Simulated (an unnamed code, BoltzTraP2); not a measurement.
# ZnO: band edges, effective masses and transport

Wanted: the gap, valleys, effective masses and constant-relaxation-time transport of ZnO.

Main program and level: unnamed code; DFT PBE, scalar-relativistic, plane waves, PAW.

**What experiment says.**

For ZnO, wurtzite (bulk crystal), “Effect of Strain and Surface Proximity on the Acceptor Grouping in ZnO” (2023, pmc:10652265) quotes earlier work: band gap (experimental band gap quoted from earlier work) about 3.38 eV [literature gap quoted in the computational methods as the target for the +U parameters …].

## (1) Set-up

It takes space group P6_3mc (No. 186, hexagonal). The conventional cell has a = 3.249 Å, b = 3.249 Å, c = 5.206 Å, α = 90.00°, β = 90.00°, γ = 120.00°. Nearest to Zn lie 4 O at 1.97 to 1.98 Å. O has 4 Zn at 1.97 to 1.98 Å nearest. Farther neighbours and most contacts between anions are not listed.

## (2) A first look on a coarse mesh

A cheap first run: it tells metal from semiconductor and sets the mesh and the occupations of what follows.

input.yaml

```yaml
crystal:
  lattice:
    - [3.249308, 0.0, 0.0]
    - [-1.624654, 2.813983, 0.0]
    - [0.0, 0.0, 5.205709]
  atoms:
    - { symbol: Zn, position: [0.333333, 0.666667, 0.5] }
    - { symbol: Zn, position: [0.666667, 0.333333, 0.0] }
    - { symbol: O, position: [0.666667, 0.333333, 0.37901] }
    - { symbol: O, position: [0.333333, 0.666667, 0.87901] }
kpoints:
  mp_grid: { grid: [6, 6, 4] }
hamiltonian:
  xc: pbe
scf:
  occupations: { method: gaussian, width: 0.05 }
output:
  forces: true
  stress: true
  eigenvalues: true
```

The run is started by

```
dft run input.yaml --threads 2 --pin off --max-ram 5120MiB --backend cpu --events-out ev --progress --plain --runs-dir out
```

Numbers of over 12 decimals in the logs are rounded to 6 here.

Log:

```text
Warning: the atoms were moved onto the symmetric positions of the space group found under crystal.symmetry.tolerance 1.0e-5 (fractional; no operation is sought that the atoms, as they stand in a round, miss by more than twice it, and no atom is moved by as much as it), and the run uses the moved positions. Before a round's move an operation carried an atom to 3.25e-6 Å from where it should land, the largest such dist [...]
Engine: dft, aarch64-unknown-linux-gnu
Pseudopotentials: kind: paw
Pseudopotential: Zn, paw, valence charge 12, recommended cutoff 420 eV (normal), Zn.paw
Pseudopotential: O, paw, valence charge 6, recommended cutoff 420 eV (normal), O.paw
Functional definition: PBE
  parameter kappa = 0.804
  parameter beta = 0.066725
  exchange = pbe_x(kappa = kappa, mu = beta*pi^2/3)
  correlation = pbe_c(beta = beta)
Crystal: 4 atoms, lattice volume = 47.598 Å³
Basis set: ecut = 420 eV, 941 PW (Γ), exchange–correlation on 48×48×72 points (8 copies of the dense FFT grid, shifted against one another)
Bands: 22, of which v1, the nominal top of the filled ones, is band 18 counted from 1 (17 counted from 0)
Symmetry: 12 space group operations
Space group: P63mc (ITA 186), of the structure as read, at distance tolerance 3.6e-5 Å
k-points: 21 of 144 (time reversal used)
Non-local potential: Zn, projectors of the file, l = 0: 2, l = 1: 2, l = 2: 3, l = 3: 1
Non-local potential: O, projectors of the file, l = 0: 2, l = 1: 2, l = 2: 1
PAW form: soft (Blöchl's): semilocal exchange-correlation on the pseudo side does not see the compensation charge
PAW one-centre angular grid: Zn, 590 points (default); XC on 64 Gauss nodes
PAW one-centre angular grid: O, 110 points (default); XC on 64 Gauss nodes
Initial density: superposition of atomic densities (neutral atoms: chi_scale 0, normalization atom), corrected by the library's trained network
Initial wavefunctions: pseudopotential atomic-orbital guess
Functional: x = pbe(κ = 0.804, μ = 0.219515), c = pbe(β = 0.066725)
SCF iter   1: F=—  HF=-7773.663479 eV  |F-HF|=—  |Δ(HF+E_count)|=         —  Δρ=7.01e-4  dr2=8.05e-5  ethr=1.77e-3  ⟨swp⟩=6.3  Hψ=2094  notcnv=0
preconditioner: auto → Resta (q_TF=auto, 2.604 Å⁻¹)  ε∞=7.5  [insulator: Δε(μ)=0.806 eV  Ē_g=12.689 eV  σ=0.050 eV  W_gap=1.00  n_scr=22 (ndim 8)  ℏωp=32.3 eV  f_vac=0.035  D(μ)=0.00/eV (n_scr^D=0)  ε∞_Penn≈7.5]
SCF iter   2: F=—  HF=-7773.664284 eV  |F-HF|=—  |Δ(HF+E_count)|=   8.05e-4  Δρ=3.86e-4  dr2=2.30e-5  ethr=2.24e-7  ⟨swp⟩=2.7  Hψ=1115  notcnv=0
SCF iter   3: F=—  HF=-7773.664374 eV  |F-HF|=—  |Δ(HF+E_count)|=   9.01e-5  Δρ=2.17e-4  dr2=1.10e-5  ethr=6.38e-8  ⟨swp⟩=2.0  Hψ=797  notcnv=0
SCF iter   4: F=—  HF=-7773.664410 eV  |F-HF|=—  |Δ(HF+E_count)|=   3.53e-5  Δρ=6.91e-5  dr2=1.72e-6  ethr=3.05e-8  ⟨swp⟩=2.0  Hψ=822  notcnv=0
SCF iter   5: F=—  HF=-7773.664410 eV  |F-HF|=—  |Δ(HF+E_count)|=   3.04e-7  Δρ=2.06e-5  dr2=1.86e-7  ethr=4.79e-9  ⟨swp⟩=2.6  Hψ=776  notcnv=0
SCF iter   6: F=-7773.664410 eV  HF=-7773.664410 eV  |F-HF|=4.73e-8  |Δ(HF+E_count)|=   3.15e-7  Δρ=1.18e-5  dr2=3.60e-8  ethr=2.78e-10  ⟨swp⟩=5.1  Hψ=2037  notcnv=0
SCF 1 converged in 6 iterations: F = -7773.664410 eV  dr2 = 3.60e-8
  greatest PAW one-centre occupation: 0.987 electrons in one spin orbital (limit 2), on the Zn atom at site 0 (counted from 0), in its partial waves of l = 2
SCF converged after 6 iterations
Free energy (F): -7773.664410 eV
Harris-Foulkes:  -7773.664410 eV  (|F-HF|=4.73e-8)
Internal energy: -7773.664410 eV  (E = F + TS)
E sigma→0 (E₀):  -7773.664410 eV
Fermi energy:    7.626565 eV
--- Per-component energies (eV) ---
  E_band       = 65.670298
  E_kinetic    = 611.981976
  E_local      = -4003.517000  (includes V_loc(G=0)·N_el)
  E_nonlocal   = 1335.456601
  E_hartree    = 1645.610091
  E_xc         = -420.043256
  E_vxc        = -289.979929  (∫ρ·V_xc dr)
  E_paw        = -3980.562225  (= ΣΔE_a)
  E_vpaw       = -879.500729  (= ΣTr[D̂ρ^β])
  E_aug_tail   = 0.004245  (compensation charges beyond the density's cutoff)
  E_ewald      = -2962.594842
  E_smearing   = -0.000000  (= −TS)
  E_closure    = 0.000000  (closes the sum)
  Σ components = -7773.664410   (vs F -7773.664410, Δ=0.00e0)
--- Forces (eV/Å), atoms counted from 1 ---
  atom   1  Zn    -0.00000000    -0.00000000    -0.06971708
  atom   2  Zn     0.00000000     0.00000000    -0.06971708
  atom   3  O      0.00000000    -0.00000000     0.06970397
  atom   4  O     -0.00000000     0.00000000     0.06970397
  max |Σ_I F_I| component: 2.62e-5 eV/Å
--- Stress (GPa, compression-positive) ---
        4.354868      -0.000000       0.000000
       -0.000000       4.354868      -0.000000
       -0.000000      -0.000000       6.025318
  P = ⅓ Tr σ = 4.9117 GPa (49.117 kbar)
--- Band table (eV; the first three rows and the last of 21) ---
  k-point 0: bands = [... 14 lower, 6.4135, 7.1510, 7.2238, 7.2238, 8.0272, 12.4535, 15.4891, 20.0998]
  k-point 1: bands = [... 14 lower, 6.5344, 6.5344, 7.1074, 7.1074, 9.1640, 11.9452, 15.9577, 19.6002]
  k-point 2: bands = [... 14 lower, 6.8233, 6.8233, 6.8233, 6.8233, 10.6946, 10.6946, 17.3556, 17.3556]
  k-point 20: bands = [... 14 lower, 4.5491, 4.5491, 5.9982, 5.9982, 15.2417, 15.2417, 15.2609, 15.2609]
```

Elapsed: 0.99 s, on 2 threads of Arm Neoverse V2, shared host; peak memory 0.3 GiB.

The column dr2 measures how far the density is from self-consistency, as an energy; F and HF (Harris–Foulkes) agree once it is small.

A gap read on the k-mesh alone can miss the band edges.

Numbers from this step:

- free energy: -7773.6644 eV
- pressure: 4.912 GPa
- energy per atom: -1943.4161 eV
- volume per atom: 11.90 Å³
- VBM k: 0, 0, 0
- CBM k: 0, 0, 0
- gap on the ground-state mesh: 0.8034 eV
- direct gap on the ground-state mesh: 0.8034 eV

Force by atom:

| atom | x (eV/Å) | y (eV/Å) | z (eV/Å) | size |
| --- | --- | --- | --- | --- |
| Zn1 | 0.0000 | 0.0000 | -0.0697 | 0.0697 |
| Zn2 | 0.0000 | 0.0000 | -0.0697 | 0.0697 |
| O3 | 0.0000 | 0.0000 | 0.0697 | 0.0697 |
| O4 | 0.0000 | 0.0000 | 0.0697 | 0.0697 |

The cell starts compressed (4.9 GPa), and the mesh shows a gap of 0.80 eV.

## (3) The cell as tabulated

The cell keeps its given size, so that the results do not carry the functional's error in volume. The ions relax in it.

input.yaml, the sections that differ from step 2:

```yaml
kpoints:
  mp_grid: { grid: [9, 9, 6] }
scf:
  occupations: { method: gaussian, width: 0.02 }
output:
  forces: true
  stress: true
  eigenvalues: true
  populations: true
  write_density: true
  write_potential: true
  elf: true
  volumetric_format: npy
relax:
  adjacent_minimum: "off"
  f_tol: 0.001
  max_steps: 60
# crystal, hamiltonian: as in step 2
```

Log:

```text
[...]
Warning: output.stress: scf.convergence.dr2_threshold = 1e-9 eV (the default of a walk held to its f_tol) is looser than the 4e-10 eV advised for a printed stress (1e-10 eV for each atom of the cell: 4). What an SCF threshold leaves in a stress goes as its square root, and in the free energy as the threshold itself, and one threshold admits the most on a small cell: [figures from the program's tests cut] Every solve  [...]
[...]
Crystal: 4 atoms, lattice volume = 47.598 Å³
Basis set: ecut = 420 eV, 941 PW (Γ), exchange–correlation on 48×48×72 points (8 copies of the dense FFT grid, shifted against one another)
Bands: 22, of which v1, the nominal top of the filled ones, is band 18 counted from 1 (17 counted from 0)
Symmetry: 12 space group operations
[...]
k-points: 48 of 486 (time reversal used)
[...]
SCF iter   1: F=—  HF=-7773.665158 eV  |F-HF|=—  |Δ(HF+E_count)|=         —  Δρ=6.58e-4  dr2=6.12e-5  ethr=1.77e-3  ⟨swp⟩=6.0  Hψ=4788  notcnv=0
[...]
SCF iter   6: F=-7773.666474 eV  HF=-7773.666474 eV  |F-HF|=5.06e-8  |Δ(HF+E_count)|=   4.00e-7  Δρ=1.30e-5  dr2=5.94e-8  ethr=2.78e-10  ⟨swp⟩=9.0  Hψ=7846  notcnv=0
SCF 1 converged in 6 iterations: F = -7773.666474 eV  dr2 = 5.94e-8
[...]
relax step   1: F+E_penalty+E_count = -7773.66647356 eV  Δ(F+E_penalty+E_count) = +0.000e0 eV  max|allowed force component| = 6.982e-2 eV/Å  Δτ_max = 0.0000 Å  (6 SCF iters, dr2 threshold 1.00e-7 eV, accepted)
[...]
iter 1 solved again at ethr=2.80e-8 eV; its pass at ethr=3.10e-3 eV (dr2=1.01e-5 eV) is discarded
[...]
SCF iter   3: F=-7773.666722 eV  HF=-7773.666722 eV  |F-HF|=6.47e-9  |Δ(HF+E_count)|=   7.49e-7  Δρ=1.28e-5  dr2=5.56e-8  ethr=8.46e-10  ⟨swp⟩=6.3  Hψ=7420  notcnv=0
SCF 2 converged in 3 iterations: F = -7773.666722 eV  dr2 = 5.56e-8
[...]
relax step   2: F+E_penalty+E_count = -7773.66672181 eV  Δ(F+E_penalty+E_count) = -2.483e-4 eV  max|allowed force component| = 5.632e-2 eV/Å  Δτ_max = 0.0010 Å  (3 SCF iters, dr2 threshold 3.05e-7 eV, accepted)
SCF iter   1: F=—  HF=-7773.667240 eV  |F-HF|=—  |Δ(HF+E_count)|=         —  Δρ=9.51e-4  dr2=1.83e-4  ethr=5.07e-6  ⟨swp⟩=3.1  Hψ=3049  notcnv=0
[...]
SCF iter   5: F=-7773.667201 eV  HF=-7773.667201 eV  |F-HF|=2.86e-9  |Δ(HF+E_count)|=   4.41e-7  Δρ=8.03e-6  dr2=3.19e-8  ethr=5.51e-10  ⟨swp⟩=6.0  Hψ=7321  notcnv=0
SCF 3 converged in 5 iterations: F = -7773.667201 eV  dr2 = 3.19e-8
relax step   3: F+E_penalty+E_count = -7773.66720094 eV  Δ(F+E_penalty+E_count) = -4.791e-4 eV  max|allowed force component| = 2.347e-3 eV/Å  Δτ_max = 0.0041 Å  (5 SCF iters, dr2 threshold 1.98e-7 eV, accepted)
[...]
relax step   4: F+E_penalty+E_count = -7773.66720095 eV  Δ(F+E_penalty+E_count) = -1.126e-8 eV  max|allowed force component| = 2.366e-3 eV/Å  Δτ_max = 0.0000 Å  (4 SCF iters, accepted)
SCF iter   1: F=—  HF=-7773.667162 eV  |F-HF|=—  |Δ(HF+E_count)|=         —  Δρ=4.64e-5  dr2=4.19e-7  ethr=1.14e-8  ⟨swp⟩=2.0  Hψ=2690  notcnv=0
[...]
SCF iter   5: F=-7773.667202 eV  HF=-7773.667202 eV  |F-HF|=5.00e-11  |Δ(HF+E_count)|=  3.80e-10  Δρ=7.90e-7  dr2=2.68e-10  ethr=2.78e-12  ⟨swp⟩=6.0  Hψ=5402  notcnv=0
SCF 5 converged in 5 iterations: F = -7773.667202 eV  dr2 = 2.68e-10
relax step   5: F+E_penalty+E_count = -7773.66720182 eV  Δ(F+E_penalty+E_count) = -8.692e-7 eV  max|allowed force component| = 1.309e-4 eV/Å  Δτ_max = 0.0002 Å  (5 SCF iters, accepted)
SCF converged after 5 iterations
Free energy (F): -7773.667202 eV
[...]
Internal energy: -7773.667202 eV  (E = F + TS)
E sigma→0 (E₀):  -7773.667202 eV
Fermi energy:    7.626940 eV
[...]
--- Forces (eV/Å), atoms counted from 1 ---
  atom   1  Zn     0.00000000    -0.00000000     0.00013537
  atom   2  Zn    -0.00000000     0.00000000     0.00013537
  atom   3  O      0.00000000    -0.00000000    -0.00012636
  atom   4  O     -0.00000000     0.00000000    -0.00012636
  max |Σ_I F_I| component: 1.80e-5 eV/Å
--- Stress (GPa, compression-positive) ---
        4.662894      -0.000000       0.000000
        0.000000       4.662894       0.000000
        0.000000       0.000000       5.376427
  P = ⅓ Tr σ = 4.9007 GPa (49.007 kbar)
--- Band table (eV; the first three rows and the last of 48) ---
  k-point 0: bands = [... 14 lower, 6.4321, 7.1373, 7.2250, 7.2250, 8.0285, 12.4425, 15.4796, 20.0965]
  k-point 1: bands = [... 14 lower, 6.4862, 6.5855, 7.1726, 7.1726, 8.6720, 12.2118, 15.6857, 20.0991]
  k-point 2: bands = [... 14 lower, 6.6338, 6.6338, 7.0305, 7.0305, 9.6768, 11.5850, 16.3014, 18.7691]
  k-point 47: bands = [... 14 lower, 4.5278, 4.5278, 6.0041, 6.0041, 15.2475, 15.2475, 15.2611, 15.2611]
--- Relaxed structure (5 steps of the walk, 5 accepted, 0 SCFs on fresh bases) ---
  F+E_penalty+E_count = -7773.66720182 eV   max|allowed force component| = 1.309e-4 eV/Å
  atoms:
    - { symbol: Zn, position: [0.333333, 0.666667, 0.498984] }
    - { symbol: Zn, position: [0.666667, 0.333333, -0.00101553] }
    - { symbol: O, position: [0.666667, 0.333333, 0.380026] }
    - { symbol: O, position: [0.333333, 0.666667, 0.880026] }
--- Löwdin populations: 4 sites ---
  site symbol       q [e]
     0     Zn     10.5734
     1     Zn     10.5734
     2      O      7.2543
     3      O      7.2543
  spilling = 0.009572 (of n_electrons = 36.000000)
```

The job ended after 10 s (2 threads; peak memory 0.38 GiB).

Relaxation path:

| step | energy less that of the first step (eV) | largest force component (eV/Å) |
| --- | --- | --- |
| 1 | 0.0000 | 0.0698 |
| 2 | -0.0002 | 0.0563 |
| 3 | -0.0007 | 0.0023 |
| 4 | -0.0007 | 0.0024 |
| 5 | -0.0007 | 0.0001 |

The run keeps the 12 symmetry operations that it works with, so distortions that break them were not tested.

The relaxed structure:

```cif
data_structure
_symmetry_space_group_name_H-M 'P 1'
_symmetry_Int_Tables_number 1
_cell_length_a 3.2493
_cell_length_b 3.2493
_cell_length_c 5.2057
_cell_angle_alpha 90.000
_cell_angle_beta 90.000
_cell_angle_gamma 120.000
_cell_volume 47.60
loop_
_atom_site_label
_atom_site_type_symbol
_atom_site_fract_x
_atom_site_fract_y
_atom_site_fract_z
_atom_site_occupancy
Zn1 Zn 0.33333 0.66667 0.49898 1
Zn2 Zn 0.66667 0.33333 0.99898 1
O3 O 0.66667 0.33333 0.38003 1
O4 O 0.33333 0.66667 0.88003 1
```

Numbers from this step:

- free energy: -7773.6672 eV
- pressure: 4.901 GPa
- energy per atom: -1943.4168 eV
- gap on the ground-state mesh: 0.8035 eV
- direct gap on the ground-state mesh: 0.8035 eV

ELF in the ac plane at fractional y = 0.333, with atoms of Zn and O within 0.2 Å of it. It is the smooth field of the valence electrons, not physical close to the nuclei.

Values, 22 rows by 14 columns, each cell a mean:
```
0.20 0.38 0.48 0.45 0.30 0.16 0.13 0.06 0.01 0.00 0.00 0.03 0.10 0.14
0.27 0.47 0.56 0.54 0.39 0.20 0.14 0.11 0.05 0.03 0.04 0.08 0.13 0.14
0.33 0.51 0.57 0.55 0.44 0.24 0.15 0.15 0.14 0.13 0.13 0.15 0.14 0.15
0.33 0.47 0.53 0.51 0.42 0.25 0.15 0.14 0.16 0.18 0.18 0.15 0.13 0.17
0.26 0.36 0.41 0.39 0.32 0.20 0.13 0.10 0.11 0.13 0.12 0.11 0.10 0.14
0.15 0.21 0.24 0.23 0.19 0.12 0.08 0.06 0.06 0.06 0.06 0.06 0.06 0.09
0.09 0.12 0.13 0.13 0.11 0.08 0.06 0.04 0.04 0.04 0.04 0.04 0.05 0.06
0.09 0.11 0.12 0.12 0.10 0.08 0.07 0.07 0.08 0.10 0.09 0.08 0.07 0.07
0.11 0.14 0.16 0.15 0.13 0.11 0.13 0.20 0.27 0.32 0.30 0.24 0.16 0.11
0.13 0.16 0.18 0.17 0.15 0.15 0.27 0.46 0.59 0.65 0.63 0.54 0.37 0.19
0.14 0.15 0.17 0.16 0.15 0.21 0.44 0.67 0.77 0.78 0.78 0.74 0.58 0.30
0.17 0.14 0.15 0.15 0.15 0.30 0.60 0.78 0.79 0.73 0.75 0.80 0.73 0.45
0.21 0.13 0.13 0.13 0.17 0.39 0.70 0.80 0.68 0.48 0.56 0.76 0.79 0.58
0.27 0.12 0.10 0.11 0.19 0.46 0.73 0.79 0.62 0.36 0.47 0.72 0.79 0.64
0.28 0.12 0.08 0.09 0.18 0.45 0.70 0.79 0.75 0.64 0.68 0.78 0.77 0.60
0.22 0.09 0.06 0.07 0.15 0.36 0.59 0.75 0.80 0.81 0.81 0.78 0.69 0.49
0.13 0.06 0.04 0.05 0.09 0.22 0.38 0.53 0.62 0.67 0.65 0.58 0.46 0.30
0.08 0.05 0.03 0.04 0.06 0.12 0.16 0.20 0.23 0.25 0.24 0.22 0.19 0.14
0.09 0.06 0.05 0.05 0.07 0.10 0.13 0.14 0.13 0.12 0.12 0.14 0.14 0.12
0.11 0.10 0.10 0.10 0.10 0.13 0.15 0.12 0.07 0.04 0.05 0.09 0.15 0.15
0.13 0.15 0.19 0.18 0.14 0.14 0.15 0.08 0.02 0.00 0.01 0.04 0.12 0.15
0.15 0.24 0.32 0.30 0.20 0.15 0.13 0.05 0.01 0.00 0.00 0.02 0.09 0.15
```
Columns run along a (3.2 Å), rows up along c (5.2 Å). Atoms in or near the plane, at fractional coordinates: Zn at (0.67, 0.00), O at (0.67, 0.38).

Valence density in the ac plane at fractional y = 0.333, with atoms of Zn and O within 0.2 Å of it. It is the smooth field of the valence electrons, not physical close to the nuclei.

Ten steps, logarithmic in the rise over the least value, from '0' (0 e/Å³) to '9' (40 e/Å³):
```
11111111357987421
11111111235665321
11111111123433211
01111100111221100
00111000001110000
00000000000000000
00000000000000000
00000000000000000
00000000000000000
00000000000000000
00000000000000000
00111000011111000
01111101112222110
11111111223443211
11111111245554321
10000012345665421
10000012345665421
00000011345655421
00000001234544321
00000000123332210
00000000112221100
00000000011111100
00000000111221100
00000000123333210
00000001235665311
00000001357987421
00000011368997521
```
Columns run along a (3.2 Å), rows up along c (5.2 Å). Atoms in or near the plane, at fractional coordinates: Zn at (0.67, 0.00), O at (0.67, 0.38).

Electrostatic potential energy in the ac plane at fractional y = 0.333, with atoms of Zn and O within 0.2 Å of it. With pseudopotentials it is smooth inside the atoms' cores, unlike the true potential.

Values in eV, 22 rows by 14 columns, each cell a mean:
```
  7  10  10  10   8   3 -11 -23 -31 -35 -34 -28 -18  -4
  8  10  10  10   9   5  -5 -17 -24 -28 -27 -21 -12   1
  9  10  11  11  10   8   3  -6 -14 -18 -16 -11  -1   6
 10  11  11  11  11  10   8   4   0  -3  -2   2   6   9
 11  11  11  11  11  11  10   9   8   7   8   8   9  10
 11  11  11  11  11  11  11  10  10  10  10  10  11  11
 10  10  10  10  10  11  11  11  11  11  11  11  11  11
  9   8   8   8   9  10  11  11  11  11  11  11  11  10
  8   6   5   6   7   9  10  11  11  11  11  11  11   9
  7   3   1   1   4   8   9  10  10   9  10  10  10   9
  6   2  -1   0   3   7   9   6  -1  -7  -5   3   8   8
  7   3   1   1   4   7   6  -6 -21 -29 -26 -14   2   8
  7   6   4   5   7   8   2 -17 -33 -36 -35 -26  -7   7
  9   9   8   8   9   9   2 -20 -34 -36 -36 -29  -9   8
 10  10  10  10  10  10   6 -12 -28 -33 -32 -21  -2   9
 11  11  11  11  11  11   9   2 -11 -19 -16  -5   7  10
 11  11  11  11  11  11  10   8   5   2   3   7   9  11
 11  11  11  11  11  10   9   7   3   1   2   5   8   9
  9  11  11  11  10   8   4  -3 -11 -15 -13  -8   1   7
  8  10  11  11   9   6  -4 -15 -23 -26 -25 -19 -10   2
  8  10  11  10   9   3 -10 -22 -30 -34 -33 -27 -17  -3
  7  10  11  10   8   1 -13 -25 -34 -36 -35 -30 -20  -6
```
Columns run along a (3.2 Å; values clipped at the 3rd and 97th percentile), rows up along c (5.2 Å). Atoms in or near the plane, at fractional coordinates: Zn at (0.67, 0.00), O at (0.67, 0.38).

[end of part 1 of 3]

[Launcher and loader lines and one remark on files are left out of these logs.]

[Logs are printed without paths, hosts, clocks, repeated set-up lines and the standing remarks that a program may print on its own settings, such as how far it seeks lower states.]

[Hosts, paths, dates, database ids (printed as entryN), source tags and the programs' standing remarks are cut or masked in the printed files.]
